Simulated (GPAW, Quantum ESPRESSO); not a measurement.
## Near-edge structure at the P K edge of P (Cmce)

Aim: the P K edge of P (Cmce) by two routes, a Lanczos recursion (XSpectra) and a sum over empty bands (GPAW), to see which features are robust.

Program: Quantum ESPRESSO 7.5. Level of theory: core-hole supercells, plane-wave PAW LDA (first program; GPAW 26.7.0 follows as the second). Results are calculated unless marked as measured.

## (1) Starting point

The structure is orthorhombic, space group Cmce (No. 64). The conventional cell has a = 3.316 Å, b = 10.484 Å, c = 4.379 Å, α = 90.00°, β = 90.00°, γ = 90.00°. Nearest to P lie 3 P at 2.22 to 2.24 Å.

## (2) Ground state of the crystal (Quantum ESPRESSO)

The ground state comes first: it tells whether the system has a gap, which decides how the excited electron is treated.

Contents of scf.in:

```
&control
   calculation='scf', prefix='x', pseudo_dir='../pp', outdir='tmp', tprnfor=.true.
/
&system
   ibrav=0, nat=4, ntyp=2, nbnd=14
   ecutwfc=40, ecutrho=220
   occupations='smearing', smearing='mv', degauss=0.015
/
&electrons
   conv_thr=4.0e-08, electron_maxstep=120
   mixing_beta=0.5
/
ATOMIC_SPECIES
P3 1.0 P.lda-nl-kjpaw.UPF
P 1.0 P.lda-nl-kjpaw.UPF
CELL_PARAMETERS angstrom
  1.65820000 -5.24200000 0.00000000
  1.65820000 5.24200000 0.00000000
  0.00000000 0.00000000 4.37930000
ATOMIC_POSITIONS crystal
P3   0.39838000 0.60162000 0.41932000
P    0.10162000 0.89838000 0.91932000
P    0.60162000 0.39838000 0.58068000
P    0.89838000 0.10162000 0.08068000
K_POINTS automatic
8 8 6 0 0 0
```

Contents of P.lda-nl-kjpaw.ld1.in:

```
&input
   title='P', zed=15., rel=1, iswitch=3, dft='PZ',
   config='[Ne] 3s2 3p3 3d-1'
/
&inputp
   file_pseudopw='P.lda-nl-kjpaw.UPF', author='',
   lpaw=.true.,
   pseudotype=3,
   lloc=2,
   which_augfun='PSQ',
   rmatch_augfun_nc=.true.,
   nlcc=.true.,
   new_core_ps=.true.,
   rcore=1.5,
   tm=.true.,
   lgipaw_reconstruction=.true., use_paw_as_gipaw=.true.
/
5
3S  1  0  2.00  0.00  1.50  1.80  0.0
3S  1  0  0.00  6.00  1.50  1.80  0.0
3P  2  1  3.00  0.00  1.50  1.80  0.0
3P  2  1  0.00  3.00  1.50  1.80  0.0
3D  3  2  0.00  1.50  1.70  1.70  0.0
```

On the command line:

```sh
OMP_NUM_THREADS=1 mpirun --oversubscribe --bind-to none -np 4 pw.x -nk 4 -in scf.in > scf.out
```

The program printed:

```text
     [... banner and references ...]
using ibrav=0 with symmetry is DISCOURAGED, use correct ibrav instead

     G-vector sticks info
     --------------------

     Using Slab Decomposition

     bravais-lattice index     =            0
     lattice parameter (alat)  =      10.3897  a.u.
     unit-cell volume          =     513.7658 (a.u.)^3
     number of atoms/cell      =            4
     number of atomic types    =            2
     number of electrons       =        20.00
     number of Kohn-Sham states=           14
     kinetic-energy cutoff     =      40.0000  Ry
     charge density cutoff     =     220.0000  Ry
     scf convergence threshold =      4.0E-08
     mixing beta               =       0.5000
     number of iterations used =            8  plain     mixing
     Exchange-correlation= SLA  PZ   NOGX NOGC
                           (   1   1   0   0   0   0   0)

     celldm(1)=  10.389746  celldm(2)=   0.000000  celldm(3)=   0.000000
     celldm(4)=   0.000000  celldm(5)=   0.000000  celldm(6)=   0.000000

     crystal axes: (cart. coord. in units of alat)
               a(1) = (   0.301600  -0.953435   0.000000 )
               a(2) = (   0.301600   0.953435   0.000000 )
               a(3) = (   0.000000   0.000000   0.796524 )

     reciprocal axes: (cart. coord. in units 2 pi/alat)
               b(1) = (  1.657827 -0.524420  0.000000 )
               b(2) = (  1.657827  0.524420 -0.000000 )
               b(3) = ( -0.000000  0.000000  1.255456 )

     ../pp/P.lda-nl-kjpaw.UPF
     Pseudo is Projector augmented-wave + core cor, Zval =  5.0
     Shape of augmentation charge: PSQ
     Using radial grid of 1147 points,  4 beta functions with:
                l(1) =   0
                l(2) =   0
                l(3) =   1
                l(4) =   1
     Q(r) pseudized with 0 coefficients

     ../pp/P.lda-nl-kjpaw.UPF
     Pseudo is Projector augmented-wave + core cor, Zval =  5.0
     Shape of augmentation charge: PSQ
     Using radial grid of 1147 points,  4 beta functions with:
                l(1) =   0
                l(2) =   0
                l(3) =   1
                l(4) =   1
     Q(r) pseudized with 0 coefficients

     atomic species   valence    mass     pseudopotential
     P3                5.00     1.00000     P ( 1.00)
     P                 5.00     1.00000     P ( 1.00)

      2 Sym. Ops. (no inversion) found

   Cartesian axes

     site n.     atom                  positions (alat units)
         1        P3     tau(   1) = (   0.3015996   0.1937761   0.3339983  )
         2        P      tau(   2) = (   0.3015996   0.7596586   0.7322600  )
         3        P      tau(   3) = (   0.3015996  -0.1937761   0.4625253  )
         4        P      tau(   4) = (   0.3015996  -0.7596586   0.0642635  )

     number of k points=   114  Marzari-Vanderbilt smearing, width (Ry)=  0.0150

     Number of k-points >= 100: set verbosity='high' to print them.

     Dense  grid:    28415 G-vectors     FFT dimensions: (  50,  50,  40)

     Smooth grid:    17587 G-vectors     FFT dimensions: (  45,  45,  36)

     Initial potential from superposition of free atoms

     starting charge      19.9994, renormalised to      20.0000
     Starting wfcs are   16 randomized atomic wfcs
     Checking if some PAW data can be deallocated...

     per-process dynamical memory:    37.4 Mb

     Self-consistent Calculation

     iteration #  1     ecut=    40.00 Ry     beta= 0.50
     Davidson diagonalization with overlap
     ethr =  1.00E-02,  avg # of iterations =  3.6

     Threshold (ethr) on eigenvalues was too large:
     Diagonalizing with lowered threshold

     Davidson diagonalization with overlap
     ethr =  2.50E-04,  avg # of iterations =  4.6

     total energy              =    -213.04741100 Ry
     estimated scf accuracy    <       0.05578200 Ry

     iteration #  2     ecut=    40.00 Ry     beta= 0.50
     Davidson diagonalization with overlap
     ethr =  2.79E-04,  avg # of iterations =  1.0

     total energy              =    -213.04643503 Ry
     estimated scf accuracy    <       0.00988203 Ry

     iteration #  3     ecut=    40.00 Ry     beta= 0.50
     Davidson diagonalization with overlap
     ethr =  4.94E-05,  avg # of iterations =  3.3

     total energy              =    -213.04711899 Ry
     estimated scf accuracy    <       0.00020862 Ry

     iteration #  4     ecut=    40.00 Ry     beta= 0.50
     Davidson diagonalization with overlap
     ethr =  1.04E-06,  avg # of iterations =  7.2

     total energy              =    -213.04724684 Ry
     estimated scf accuracy    <       0.00001760 Ry

     iteration #  5     ecut=    40.00 Ry     beta= 0.50
     Davidson diagonalization with overlap
     ethr =  8.80E-08,  avg # of iterations =  2.6

     total energy              =    -213.04725124 Ry
     estimated scf accuracy    <       0.00000202 Ry

     iteration #  6     ecut=    40.00 Ry     beta= 0.50
     Davidson diagonalization with overlap
     ethr =  1.01E-08,  avg # of iterations =  2.5

     total energy              =    -213.04725172 Ry
     estimated scf accuracy    <       0.00000016 Ry

     iteration #  7     ecut=    40.00 Ry     beta= 0.50
     Davidson diagonalization with overlap
     ethr =  8.14E-10,  avg # of iterations =  3.7

     End of self-consistent calculation

     Number of k-points >= 100: set verbosity='high' to print the bands.

     the Fermi energy is     7.4645 ev

!    total energy              =    -213.04725176 Ry
     total all-electron energy =     -2728.057369 Ry
     estimated scf accuracy    <       0.00000003 Ry
     smearing contrib. (-TS)   =      -0.00012318 Ry
     internal energy E=F+TS    =    -213.04712858 Ry

     The total energy is F=E-TS. E is the sum of the following terms:
     one-electron contribution =      10.31993920 Ry
     hartree contribution      =       5.54256670 Ry
     xc contribution           =     -17.45587467 Ry
     ewald contribution        =     -52.51499194 Ry
     one-center paw contrib.   =    -158.93876787 Ry

     convergence has been achieved in   7 iterations

     Forces acting on atoms (cartesian axes, Ry/au):

     atom    1 type  1   force =     0.00000000    0.00142634   -0.00016496
     atom    2 type  2   force =    -0.00000000   -0.00142486   -0.00016622
     atom    3 type  2   force =    -0.00000000   -0.00142605    0.00016695
     atom    4 type  2   force =     0.00000000    0.00142458    0.00016423

     Total force =     0.002870     Total SCF correction =     0.000166

     XML data file, charge density, pseudopotentials, collected wavefunctions

=------------------------------------------------------------------------------=
   JOB DONE.
=------------------------------------------------------------------------------=
```

It took 21 s on 4 MPI ranks of Arm Neoverse V1, shared host; peak memory 0.07 GiB; 83 s of CPU time.

Absorbing atoms carry a label of their own (element plus a letter or digit), as the spectrum program needs them as separate species.

The mesh shows no gap, so the system is treated as a metal and the core electron is put at the Fermi level (neutral cell).

## (3) Spectrum without a core hole, P atom 1 (Quantum ESPRESSO)

This cheap baseline ignores the attraction of the hole: it shows the absorber's empty states as they are in the ground state.

The absorber has 2 P at 2.22 Å and 1 P at 2.24 Å (distorted pyramidal, site symmetry m).

Contents of xspectra.in:

```
&input_xspectra
   calculation='xanes_dipole', edge='K'
   prefix='x', outdir='tmp', xiabs=1, xe0=7.4645
   xonly_plot=.false., x_save_file='xanes.sav'
   xniter=3000, xcheck_conv=20, xerror=0.005
   xcoordcrys=.false., xepsilon(1)=1, xepsilon(2)=0, xepsilon(3)=0
/
&plot
   xnepoint=413, xemin=-10, xemax=45, terminator=.true., cut_occ_states=.true.
   xgamma=0.4
/
&pseudos
   filecore='../P.wfc'
/
&cut_occ
   cut_desmooth=0.1, cut_stepl=0.05, cut_stepu=0.05, cut_ierror=1e-5
/
9 9 7 0 0 0
```

On the command line:

```sh
OMP_NUM_THREADS=1 mpirun --oversubscribe --bind-to none -np 4 xspectra.x -nk 4 -in xspectra.in > xspectra.out
```

The program printed:

```text
     [... banner and references ...]
Reading input_file

     calculation: xanes_dipole

     xepsilon  [cartesian coordinates]:   1.000000   0.000000   0.000000

     xonly_plot: FALSE
        => complete calculation: Lanczos + spectrum plot

     filecore (core-wavefunction file): ../P.wfc

     main plot parameters:
        cut_occ_states: TRUE
        gamma_mode:  constant
        -> using xgamma [eV]:  0.40
        xemin [eV]: -10.00
        xemax [eV]:  45.00
        xnepoint:  413
        xe0 [eV]:   7.464500 (energy zero read in input file)

[...]
Results of STEP 1 successfully written in x_save_file
     x_save_file name:
     ->  xanes.sav
     x_save_file version:  2

     ... End STEP 1 ...

     ... Begin STEP 2 ...

     The spectrum is calculated using the following parameters:
        xe0 [eV]:    7.4645
        the occupied states are elimintate from the spectrum
        xemin [eV]: -10.00
        xemax [eV]:  45.00
        xnepoint:  413
        constant broadening parameter [eV]:    0.400
        Core level energy [eV]:  -2146.
         (from electron binding energy of neutral atoms in X-ray data booklet)

     Cross-section successfully written in xanes.dat

     ... End STEP 2 ...

                                END JOB XSpectra
```

It took 4.9 min on 4 MPI ranks; peak memory 0.09 GiB; 19 min of CPU time.

The P K spectrum, P atom 1, no core hole (energy from the energy zero of the input (xe0, at the border of filled and empty states); intensity scaled to a mean of 1 over the first 20 eV; the points at xe0, where the cut of filled states can leave a spike, are interpolated; polarised curves are means over the symmetry-equivalent atoms):

```
E (eV)  isotropic  ε ∥ x  ε ∥ y  ε ∥ z
 -2.00       0.06   0.07   0.06   0.06
 -1.25       0.09   0.10   0.09   0.09
 -0.50       0.16   0.17   0.16   0.15
  0.25       0.44   0.48   0.43   0.40
  1.00       0.93   0.97   0.90   0.92
  1.75       1.50   1.68   1.35   1.46
  2.50       1.76   2.12   1.44   1.73
  3.25       1.61   1.73   1.42   1.70
  4.00       1.35   1.44   1.27   1.34
  4.75       1.20   1.33   1.16   1.11
  5.50       0.89   0.89   0.91   0.86
  6.25       0.99   0.91   0.97   1.07
  7.00       0.94   0.91   0.95   0.97
  7.75       0.98   0.97   0.96   1.00
  8.50       0.74   0.68   0.81   0.73
  9.25       0.72   0.73   0.76   0.67
 10.00       0.77   0.80   0.76   0.74
 10.75       0.88   0.85   0.92   0.86
 11.50       0.92   0.79   1.08   0.91
 12.25       0.93   0.96   0.96   0.88
 13.00       0.95   0.97   0.98   0.89
 13.75       0.82   0.81   0.88   0.77
 14.50       0.91   0.91   0.91   0.90
 15.25       0.92   0.95   0.83   0.97
 16.00       0.93   1.01   0.75   1.04
 16.75       1.00   1.09   0.81   1.11
 17.50       0.97   0.91   0.92   1.08
 18.25       0.90   0.88   0.95   0.89
 19.00       1.00   1.01   1.02   0.97
 19.75       1.01   1.15   1.02   0.86
 20.50       0.85   0.90   0.91   0.74
 21.25       0.83   0.86   0.85   0.79
 22.00       0.85   0.84   0.84   0.89
 22.75       0.89   0.94   0.85   0.88
 23.50       0.83   0.88   0.79   0.84
 24.25       0.68   0.68   0.65   0.70
 25.00       0.74   0.69   0.70   0.84
 25.75       0.73   0.74   0.65   0.82
 26.50       0.75   0.78   0.66   0.82
 27.25       0.72   0.74   0.64   0.79
 28.00       0.64   0.63   0.54   0.76
 28.75       0.58   0.63   0.52   0.59
 29.50       0.59   0.63   0.58   0.55
 30.25       0.60   0.65   0.59   0.56
 31.00       0.58   0.60   0.59   0.54
 31.75       0.58   0.52   0.63   0.60
```

Main maxima below 24 eV (height): 2.5 eV (1.76), 6.6 eV (1.06), 7.6 eV (0.99), 12.7 eV (1.02), 16.6 eV (1.02) and 19.8 eV (1.01). A K edge sees empty p states on the absorber.

## (4) Another broadening

The final state's lifetime shortens with energy, so measured features broaden above the edge; the saved Lanczos coefficients are redrawn with a width that grows.

Contents of xspectra_plot.in:

```
&input_xspectra
   calculation='xanes_dipole', edge='K'
   prefix='x', outdir='tmp', xiabs=1, xe0=7.4645
   xonly_plot=.true., x_save_file='xanes.sav'
   xniter=3000, xcheck_conv=20, xerror=0.005
   xcoordcrys=.false., xepsilon(1)=1, xepsilon(2)=0, xepsilon(3)=0
/
&plot
   xnepoint=413, xemin=-10, xemax=45, terminator=.true., cut_occ_states=.true.
   gamma_mode='variable', gamma_energy(1)=4, gamma_energy(2)=25, gamma_value(1)=0.3, gamma_value(2)=2.5
/
&pseudos
   filecore='../P.wfc'
/
&cut_occ
   cut_desmooth=0.1, cut_stepl=0.05, cut_stepu=0.05, cut_ierror=1e-5
/
9 9 7 0 0 0
```

On the command line:

```sh
OMP_NUM_THREADS=1 xspectra.x -in xspectra_plot.in > xspectra_plot.out
```

The program printed:

```text
     [... banner and references ...]
Reading input_file
     -------------------------------------------------------------------------

     calculation: xanes_dipole

     xonly_plot: TRUE
        => only the spectrum plot

     main plot parameters:
        cut_occ_states: TRUE
        gamma_mode:  variable
        -> first, constant up to point ( 4.00, 0.30) [eV]
        -> then, linear up to point (25.00, 2.50) [eV]
        -> finally, constant up to xemax
        xemin [eV]: -10.00
        xemax [eV]:  45.00
        xnepoint:  413
[...]
xemin [eV]: -10.00
        xemax [eV]:  45.00
        xnepoint:  413
        energy-dependent broadening parameter:
         -> first, constant up to point ( 4.00, 0.30) [eV]
         -> then, linear up to point (25.00, 2.50) [eV]
         -> finally, constant up to xemax
        Core level energy [eV]:  -2146.
         (from electron binding energy of neutral atoms in X-ray data booklet)

     Cross-section successfully written in xanes.dat

     -------------------------------------------------------------------------
                                END JOB XSpectra
     -------------------------------------------------------------------------
[key lines of the parts left out:]
Fermi level [eV]:   7.8085
```

Wall time 20 s (1 MPI rank); peak memory 0.07 GiB.

With a Lorentzian half width 0.3 eV up to 4 eV, rising linearly to 2.5 eV at 25 eV, the maxima are 2.5 eV (1.87), 6.6 eV (1.02) and 16.7 eV (0.92).

## (5) Reference energy of the supercell (Quantum ESPRESSO)

The photon energy needs a difference of total energies, so the cell and mesh of the coming hole run are first run without a hole.

Contents of scf.in:

```
&control
   calculation='scf', prefix='x', pseudo_dir='../pp', outdir='tmp', tprnfor=.true.
/
&system
   ibrav=0, nat=8, ntyp=1, nbnd=24
   ecutwfc=40, ecutrho=220
   occupations='smearing', smearing='mv', degauss=0.015
/
&electrons
   conv_thr=8.0e-08, electron_maxstep=120
   mixing_beta=0.5
/
ATOMIC_SPECIES
P 1.0 P.lda-nl-kjpaw.UPF
CELL_PARAMETERS angstrom
  3.31640000 0.00000000 4.37930000
  -3.31640000 0.00000000 4.37930000
  1.65820000 -5.24200000 0.00000000
ATOMIC_POSITIONS crystal
P    0.51047000 0.90885000 0.79676000
P    0.01047000 0.40885000 0.79676000
P    0.90885000 0.01047000 0.20324000
P    0.40885000 0.51047000 0.20324000
P    0.48953000 0.09115000 0.20324000
P    0.98953000 0.59115000 0.20324000
P    0.09115000 0.98953000 0.79676000
P    0.59115000 0.48953000 0.79676000
K_POINTS automatic
5 5 5 0 0 0
```

On the command line:

```sh
OMP_NUM_THREADS=1 mpirun --oversubscribe --bind-to none -np 4 pw.x -nk 4 -in scf.in > scf.out
```

The program printed:

```text
     [... banner and references ...]
[banner, memory and clock lines left out]
Found identity + (  0.5000  0.5000  0.0000) symmetry
     This is a supercell, fractional translations are disabled
     using ibrav=0 with symmetry is DISCOURAGED, use correct ibrav instead

     G-vector sticks info

     bravais-lattice index     =            0
     lattice parameter (alat)  =      10.3809  a.u.
     unit-cell volume          =    1027.5317 (a.u.)^3
[...]
atom    1 type  1   force =    -0.00001603    0.00109378   -0.00074949
     atom    2 type  1   force =    -0.00001490    0.00109490   -0.00074703
     atom    3 type  1   force =     0.00001621   -0.00109482   -0.00074530
[...]
atom    7 type  1   force =    -0.00001621    0.00109482    0.00074530
     atom    8 type  1   force =    -0.00001503    0.00109400    0.00074812

     Total force =     0.003749     Total SCF correction =     0.000154

     XML data file, charge density, pseudopotentials, collected wavefunctions
[key lines of the parts left out:]
!    total energy              =    -426.09454756 Ry
the Fermi energy is     7.5460 ev
convergence has been achieved in   7 iterations
```

Elapsed: 34 s, on 4 MPI ranks; peak memory 0.11 GiB.

Reference energy: -74234.223 eV with the cores included.

(Continued in part 2 of 4.)

[Banner, clock and machine lines of the logs are left out without a mark of their own.]

[Logs are printed without paths, hosts, clocks, repeated set-up lines and the standing remarks that a program may print on its own settings, such as how far it seeks lower states.]

[Hosts, paths, dates, database ids (printed as entryN), source tags and the programs' standing remarks are cut or masked in the printed files.]

[Lists of maxima count a maximum above −3 eV only where it reaches 4 % of the highest in the window and stands out from its surroundings by 2 % of it (1.5 % where it reaches 55 %); shoulders and weaker maxima are passed over, and of the rest the first, up to two pre-edge ones and the few strongest are named.]
